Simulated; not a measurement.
# NiAgO2: which magnetic order is lowest

A self-consistent run ends on one state, which hangs on the start. Several orders of NiAgO2 are therefore started and their energies compared.

Method: PBEsol with U = 6 eV on Ni d; plane-wave spin-polarised DFT, collinear, default PAW files, self-consistent single point.

### 1. Starting point

Symmetry: P6_3/mmc, No. 194, hexagonal system. Conventional cell: a = 2.999 Å, b = 2.999 Å, c = 12.315 Å, α = 90.00°, β = 90.00°, γ = 120.00°. Nearest to Ni lie 6 O at 2.00 Å. Nearest to Ag lie 2 O at 2.07 Å. Nearest to O lie 3 Ni at 2.00 Å and 1 Ag at 2.07 Å. Farther neighbours and most contacts between anions are not listed.

As a file:

```cif
data_structure
_symmetry_space_group_name_H-M 'P 1'
_symmetry_Int_Tables_number 1
_cell_length_a 2.9992
_cell_length_b 2.9992
_cell_length_c 12.3151
_cell_angle_alpha 90.000
_cell_angle_beta 90.000
_cell_angle_gamma 120.000
_cell_volume 95.93
loop_
_atom_site_label
_atom_site_type_symbol
_atom_site_fract_x
_atom_site_fract_y
_atom_site_fract_z
_atom_site_occupancy
Ni1 Ni 0.00000 0.00000 0.50000 1
Ni2 Ni 0.00000 0.00000 0.00000 1
Ag3 Ag 0.66667 0.33333 0.75000 1
Ag4 Ag 0.33333 0.66667 0.25000 1
O5 O 0.33333 0.66667 0.41806 1
O6 O 0.66667 0.33333 0.91806 1
O7 O 0.66667 0.33333 0.58194 1
O8 O 0.33333 0.66667 0.08194 1
```

### 2. Start 1: ferro ++

The first start has every moment pointing the same way.

File input.yaml:

```yaml
crystal:
  lattice:
    - [2.9991629743, 0.0, 0.0]
    - [-1.4995814871, 2.5973513258, 0.0]
    - [0.0, 0.0, 12.315127]
  atoms:
    - { symbol: Ni, position: [0.0, 0.0, 0.5], spin: 2.0 }
    - { symbol: Ni, position: [0.0, 0.0, 0.0], spin: 2.0 }
    - { symbol: Ag, position: [0.66666667, 0.33333333, 0.75] }
    - { symbol: Ag, position: [0.33333333, 0.66666667, 0.25] }
    - { symbol: O, position: [0.33333333, 0.66666667, 0.418062] }
    - { symbol: O, position: [0.66666667, 0.33333333, 0.918062] }
    - { symbol: O, position: [0.66666667, 0.33333333, 0.581938] }
    - { symbol: O, position: [0.33333333, 0.66666667, 0.081938] }
magnetization:
  spin_polarized: true
kpoints:
  mp_grid: { grid: [12, 12, 4] }
hamiltonian:
  xc: pbesol
  hubbard: { sites: [{ species: Ni, l: d, u_eff: 6.0 }] }
scf:
  occupations: { method: fermi_dirac, width: 0.1 }
checkpoint:
  write: ground.run
  compress: false
  write_wavefunctions: false
  write_every: 100000
```

Command:

```sh
dft run input.yaml --threads 8 --pin off --max-ram 15360MiB --backend cpu --events-out ev --progress --plain --runs-dir out
```

Numbers of over 12 decimals in the logs are rounded to 6 here.

The program printed:

```text
Ni: projections on atomic orbitals take those of the free atom [Ne] 3s2 3p6 3d8 4s2, of charge +0.00 (hamiltonian.pseudopotentials.projection_atoms); the dataset's partial waves leave at most 1.6e-6 of an orbital's norm unspanned inside its sphere
Ag: projections on atomic orbitals take those of the free atom [Ar 3d10] 4s2 4p6 4d10 5s1, of charge +0.00 (hamiltonian.pseudopotentials.projection_atoms); the dataset's partial waves leave at most 1.2e-5 of an orbital's norm unspanned inside its sphere
O: projections on atomic orbitals take those of the free atom [He] 2s2 2p4, of charge +0.00 (hamiltonian.pseudopotentials.projection_atoms); the dataset's partial waves leave at most 1.9e-8 of an orbital's norm unspanned inside its sphere
Engine: dft, aarch64-unknown-linux-gnu
Pseudopotentials: kind: paw
Pseudopotential: Ni, paw, valence charge 18, recommended cutoff 420 eV (normal), Ni.paw
Pseudopotential: Ag, paw, valence charge 19, recommended cutoff 420 eV (normal), Ag.paw
Pseudopotential: O, paw, valence charge 6, recommended cutoff 420 eV (normal), O.paw
Functional definition: PBEsol
  exchange = pbesol_x
  correlation = pbesol_c
Crystal: 8 atoms, lattice volume = 95.933 Å³
Basis set: ecut = 420 eV, 1817 PW (Γ)
Bands: 62, of which v1, the nominal top of the filled ones, is band 49 counted from 1 (48 counted from 0)
Symmetry: 24 space group operations
Space group: P63/mmc (ITA 194), of the structure as read, at distance tolerance 4.6e-5 Å
Magnetic group: BNS 194.263 (UNI 1493), of the structure as read, at distance tolerance 4.6e-5 Å
k-points: 57 of 576
Non-local potential: Ni, projectors of the file, l = 0: 3, l = 1: 2, l = 2: 3, l = 3: 1
Non-local potential: Ag, projectors of the file, l = 0: 3, l = 1: 2, l = 2: 2, l = 3: 1
Non-local potential: O, projectors of the file, l = 0: 2, l = 1: 2, l = 2: 1
PAW form: soft (Blöchl's): semilocal exchange-correlation on the pseudo side does not see the compensation charge
PAW frozen core: Ni, regenerated for the run's functional, and the local potential with it (the file was generated under x = pbe(κ = 0.804, μ = 0.219515), c = pbe(β = 0.066725))
PAW frozen core: Ag, regenerated for the run's functional, and the local potential with it (the file was generated under x = pbe(κ = 0.804, μ = 0.219515), c = pbe(β = 0.066725))
PAW frozen core: O, regenerated for the run's functional, and the local potential with it (the file was generated under x = pbe(κ = 0.804, μ = 0.219515), c = pbe(β = 0.066725))
PAW one-centre angular grid: Ni, 590 points (default); XC on 64 Gauss nodes
PAW one-centre angular grid: Ag, 590 points (default); XC on 64 Gauss nodes
PAW one-centre angular grid: O, 110 points (default); XC on 64 Gauss nodes
Initial density: superposition of atomic densities (chi_scale 0.1, normalization cell, long waves kept (reshape's long-wave potential 0.63 eV rms))
Starting moments: Σ|m| = 4 μB on 2 of 8 sites
Initial wavefunctions: pseudopotential atomic-orbital guess
Functional: x = pbesol(κ = 0.804, μ = 0.123457), c = pbesol(β = 0.046)
SCF iter   1: F=—  HF=-28890.541177 eV  |F-HF|=—  |Δ(HF+E_count)|=         —  Δρ=2.17e-1 (↑6.86e-2 ↓2.17e-1)  dr2=5.46e1  dr2_m=7.46e0  M=1.487 μB ∫|m|=1.527 μB  β_m=0.30  ethr=3.10e-3  ⟨swp⟩=5.4  Hψ=23266  notcnv=0  defer=73
preconditioner: auto → Kerker (q_TF=auto, 2.738 Å⁻¹)  [metal: Δε(μ)=0.007 eV  Ē_g=12.754 eV  σ=0.100 eV  W_gap=0.02  n_scr=40 (ndim 8)  ℏωp=30.8 eV  f_vac=0.002  D(μ)=4.18/eV (n_scr^D=40)]
spin=Collinear: Kerker preconditioning applied to the charge; magnetization (m = ρ↑ − ρ↓) channel mixes plain (no charge-response kernel on spin).
SCF iter   2: F=—  HF=-28885.542728 eV  |F-HF|=—  |Δ(HF+E_count)|=    5.00e0  Δρ=5.17e-2 (↑4.74e-2 ↓5.17e-2)  dr2=4.78e0  dr2_m=2.41e-1  M=2.789 μB ∫|m|=2.859 μB  β_m=0.30  ethr=3.10e-3  ⟨swp⟩=3.1  Hψ=15800  notcnv=0  defer=453
SCF iter   3: F=—  HF=-28886.106664 eV  |F-HF|=—  |Δ(HF+E_count)|=   5.64e-1  Δρ=3.87e-2 (↑2.47e-2 ↓3.87e-2)  dr2=1.21e0  dr2_m=4.66e-1  M=2.008 μB ∫|m|=2.537 μB  β_m=0.30  ethr=3.10e-3  ⟨swp⟩=2.6  Hψ=13232  notcnv=0  defer=399
SCF iter   4: F=—  HF=-28886.782798 eV  |F-HF|=—  |Δ(HF+E_count)|=   6.76e-1  Δρ=2.25e-2 (↑1.29e-2 ↓2.25e-2)  dr2=4.33e-1  dr2_m=1.75e-1  M=2.007 μB ∫|m|=2.796 μB  β_m=1.00  ethr=1.23e-3  ⟨swp⟩=2.1  Hψ=10600  notcnv=0  defer=418
SCF iter   5: F=—  HF=-28887.290974 eV  |F-HF|=—  |Δ(HF+E_count)|=   5.08e-1  Δρ=1.24e-2 (↑3.89e-3 ↓1.24e-2)  dr2=3.88e-1  dr2_m=2.70e-2  M=2.004 μB ∫|m|=3.053 μB  β_m=1.00  ethr=4.42e-4  ⟨swp⟩=2.6  Hψ=12401  notcnv=0  defer=457
SCF iter   6: F=—  HF=-28887.565650 eV  |F-HF|=—  |Δ(HF+E_count)|=   2.75e-1  Δρ=7.03e-3 (↑6.85e-3 ↓7.03e-3)  dr2=1.24e-1  dr2_m=1.15e-2  M=2.005 μB ∫|m|=3.217 μB  β_m=1.00  ethr=3.95e-4  ⟨swp⟩=2.2  Hψ=9328  notcnv=0  defer=484
SCF iter   7: F=—  HF=-28887.706703 eV  |F-HF|=—  |Δ(HF+E_count)|=   1.41e-1  Δρ=7.20e-3 (↑7.20e-3 ↓4.29e-3)  dr2=7.66e-2  dr2_m=2.85e-3  M=2.009 μB ∫|m|=3.289 μB  β_m=1.00  ethr=1.27e-4  ⟨swp⟩=2.0  Hψ=11391  notcnv=0  defer=505
SCF iter   8: F=—  HF=-28887.806135 eV  |F-HF|=—  |Δ(HF+E_count)|=   9.94e-2  Δρ=5.14e-3 (↑5.14e-3 ↓1.77e-3)  dr2=1.74e-2  dr2_m=5.51e-3  M=2.010 μB ∫|m|=3.394 μB  β_m=1.00  ethr=7.82e-5  ⟨swp⟩=1.5  Hψ=7712  notcnv=0  defer=502
SCF iter   9: F=—  HF=-28887.869398 eV  |F-HF|=—  |Δ(HF+E_count)|=   6.33e-2  Δρ=2.35e-3 (↑2.35e-3 ↓1.76e-3)  dr2=1.86e-3  dr2_m=3.22e-3  M=2.009 μB ∫|m|=3.482 μB  β_m=1.00  ethr=1.77e-5  ⟨swp⟩=2.0  Hψ=11830  notcnv=0  defer=502
SCF iter  10: F=—  HF=-28887.909180 eV  |F-HF|=—  |Δ(HF+E_count)|=   3.98e-2  Δρ=3.24e-3 (↑3.56e-4 ↓3.24e-3)  dr2=7.49e-3  dr2_m=2.36e-3  M=2.010 μB ∫|m|=3.564 μB  β_m=0.30  ethr=1.89e-6  ⟨swp⟩=2.2  Hψ=11105  notcnv=0  defer=502
[...]
spin-set hold released at iteration 10 (site moments contracting): the magnetisation degrees of freedom join the quasi-Newton model from the next iteration; the mixer history was flushed
[...]
SCF iter  13: F=—  HF=-28887.991972 eV  |F-HF|=—  |Δ(HF+E_count)|=   5.34e-3  Δρ=2.54e-3 (↑1.04e-3 ↓2.54e-3)  dr2=9.29e-3  dr2_m=6.13e-4  M=2.013 μB ∫|m|=3.855 μB  β_m=0.61  ethr=1.36e-6  ⟨swp⟩=2.0  Hψ=13609  notcnv=0  defer=505
SCF iter  14: F=—  HF=-28887.990350 eV  |F-HF|=—  |Δ(HF+E_count)|=   1.62e-3  Δρ=5.28e-4 (↑5.28e-4 ↓3.05e-4)  dr2=3.12e-4  dr2_m=2.56e-5  M=2.014 μB ∫|m|=3.867 μB  β_m=0.81  ethr=1.36e-6  ⟨swp⟩=2.0  Hψ=12459  notcnv=0  defer=505
SCF iter  15: F=—  HF=-28887.990367 eV  |F-HF|=—  |Δ(HF+E_count)|=   1.72e-5  Δρ=1.45e-4 (↑1.43e-4 ↓1.45e-4)  dr2=6.07e-5  dr2_m=1.73e-6  M=2.014 μB ∫|m|=3.873 μB  β_m=0.88  ethr=3.19e-7  ⟨swp⟩=2.4  Hψ=10178  notcnv=0  defer=509
SCF iter  16: F=—  HF=-28887.990368 eV  |F-HF|=—  |Δ(HF+E_count)|=   2.59e-7  Δρ=9.90e-5 (↑7.05e-5 ↓9.90e-5)  dr2=2.04e-5  dr2_m=1.11e-6  M=2.014 μB ∫|m|=3.875 μB  β_m=0.85  ethr=6.20e-8  ⟨swp⟩=2.0  Hψ=9792  notcnv=0  defer=509
SCF iter  17: F=—  HF=-28887.990369 eV  |F-HF|=—  |Δ(HF+E_count)|=   8.82e-7  Δρ=6.12e-5 (↑6.12e-5 ↓6.01e-5)  dr2=1.38e-5  dr2_m=3.63e-7  M=2.014 μB ∫|m|=3.876 μB  β_m=0.93  ethr=2.08e-8  ⟨swp⟩=2.1  Hψ=9708  notcnv=0  defer=509
SCF iter  18: F=—  HF=-28887.990368 eV  |F-HF|=—  |Δ(HF+E_count)|=   2.61e-7  Δρ=1.64e-5 (↑6.88e-6 ↓1.64e-5)  dr2=2.38e-7  dr2_m=6.78e-8  M=2.014 μB ∫|m|=3.876 μB  β_m=0.96  ethr=1.41e-8  ⟨swp⟩=2.2  Hψ=8435  notcnv=0  defer=509
SCF iter  19: F=—  HF=-28887.990368 eV  |F-HF|=—  |Δ(HF+E_count)|=   1.77e-7  Δρ=9.30e-6 (↑9.30e-6 ↓7.80e-6)  dr2=1.42e-7  dr2_m=1.15e-8  M=2.014 μB ∫|m|=3.876 μB  β_m=0.95  ethr=1.02e-10  ⟨swp⟩=3.0  Hψ=17415  notcnv=0
iter 20 met the thresholds in force, and the SCF goes on: an eigenvalue changes by 0.66 meV, over its tolerance of 0.50 meV (output.eigenvalues, Limitations)
SCF iter  20: F=-28887.990368 eV  HF=-28887.990368 eV  |F-HF|=2.05e-8  |Δ(HF+E_count)|=   2.89e-9  Δρ=3.50e-6 (↑2.73e-6 ↓3.50e-6)  dr2=3.18e-8  dr2_m=2.79e-9  M=2.014 μB ∫|m|=3.876 μB  β_m=0.97  ethr=1.02e-10  ⟨swp⟩=2.6  Hψ=13907  notcnv=0
SCF iter  21: F=-28887.990368 eV  HF=-28887.990368 eV  |F-HF|=3.61e-9  |Δ(HF+E_count)|=   5.16e-9  Δρ=1.39e-6 (↑1.20e-6 ↓1.39e-6)  dr2=7.40e-9  dr2_m=5.02e-10  M=2.014 μB ∫|m|=3.876 μB  ethr=3.25e-11  ⟨swp⟩=1.1  Hψ=18787  notcnv=0
SCF 1 converged in 21 iterations: F = -28887.990368 eV  dr2 = 7.40e-9
  greatest PAW one-centre occupation: 1.001 electrons in one spin orbital (limit 2), on the Ni atom at site 0 (counted from 0), in its partial waves of l = 1
SCF converged after 21 iterations
an eigenvalue changed by more than its tolerance at an iteration that met the thresholds in force, so the SCF went on 1 time: the last check found none over its tolerance
Magnetization: 2.0141 μB (50.0070 up, 47.9930 down)
Absolute magnetization: 3.8738 μB (∫|ρ↑−ρ↓|, with the PAW one-centre terms)
Spin contamination: 0.8528 ħ² per cell (⟨S²⟩ above its minimum at these occupations)
Per-site moments (μB) at R_I (Å): [(1.390001, 0.826706), (1.390001, 0.826706), (-0.104933, 0.853753), (-0.104933, 0.853753), (-0.159144, 0.826706), (-0.159144, 0.826706), (-0.159144, 0.826706), (-0.159144, 0.826706)]
Free energy (F): -28887.990368 eV
Harris-Foulkes:  -28887.990368 eV  (|F-HF|=3.61e-9)
Internal energy: -28887.890549 eV  (E = F + TS)
E sigma→0 (E₀):  -28887.940459 eV
Entropy (-TS):   -0.099819 eV (-12.477 meV/atom)
Fermi energy:    11.078722 eV
--- Per-component energies (eV) ---
  E_band       = -1460.618416
  E_kinetic    = 2290.865381
  E_local      = -14851.346704  (includes V_loc(G=0)·N_el)
  E_nonlocal   = 1634.685753
  E_hartree    = 6276.119860
  E_xc         = -818.122738
  E_vxc        = -1048.682267  (∫ρ·V_xc dr)
  E_hubbard    = 3.046759  (on-site DFT+U / exact-exchange correction)
  E_vhub       = -43.277257  (the Hubbard potential's part of the band-sum identity)
  E_paw        = -11460.000307  (= ΣΔE_a)
  E_vpaw       = -1995.109923  (= ΣTr[D̂ρ^β])
  E_aug_tail   = 0.011570  (compensation charges beyond the density's cutoff)
  E_ewald      = -11964.331331
  E_core_change = 1.181207  (= ΣΔE_core)
  E_smearing   = -0.099819  (= −TS)
  E_closure    = 0.000000  (closes the sum)
  Σ components = -28887.990368   (vs F -28887.990368, Δ=0.00e0)
Occupation matrices written to <dir>
```

Wall time 11 s (8 threads of Arm Neoverse V2, shared host); peak memory 1 GiB.

Reading the cycles: dr2 is the Hartree energy of the density residual (eV), the measure of convergence; HF is the Harris–Foulkes estimate of the energy, which meets the free energy F at convergence.

Site moment by atom:

```tsv
atom	site moment (μB)
Ni1	1.39
Ni2	1.39
Ag3	-0.10
Ag4	-0.10
O5	-0.16
O6	-0.16
O7	-0.16
O8	-0.16
```

The run ends ferromagnetic, with moments up to 1.39 μB.

[end of part 1 of 3]

[Logs and program files are shortened in this print: banners, set-up blocks, solver, clock and traceback lines can be left out without a mark of their own.]

[Logs are printed without paths, hosts, clocks, repeated set-up lines and the standing remarks that a program may print on its own settings, such as how far it seeks lower states.]

[Hosts, paths, dates, database ids (printed as entryN), source tags and the programs' standing remarks are cut or masked in the printed files.]

[Where a cell is said to come from a database of computed structures, the database is the Materials Project.]
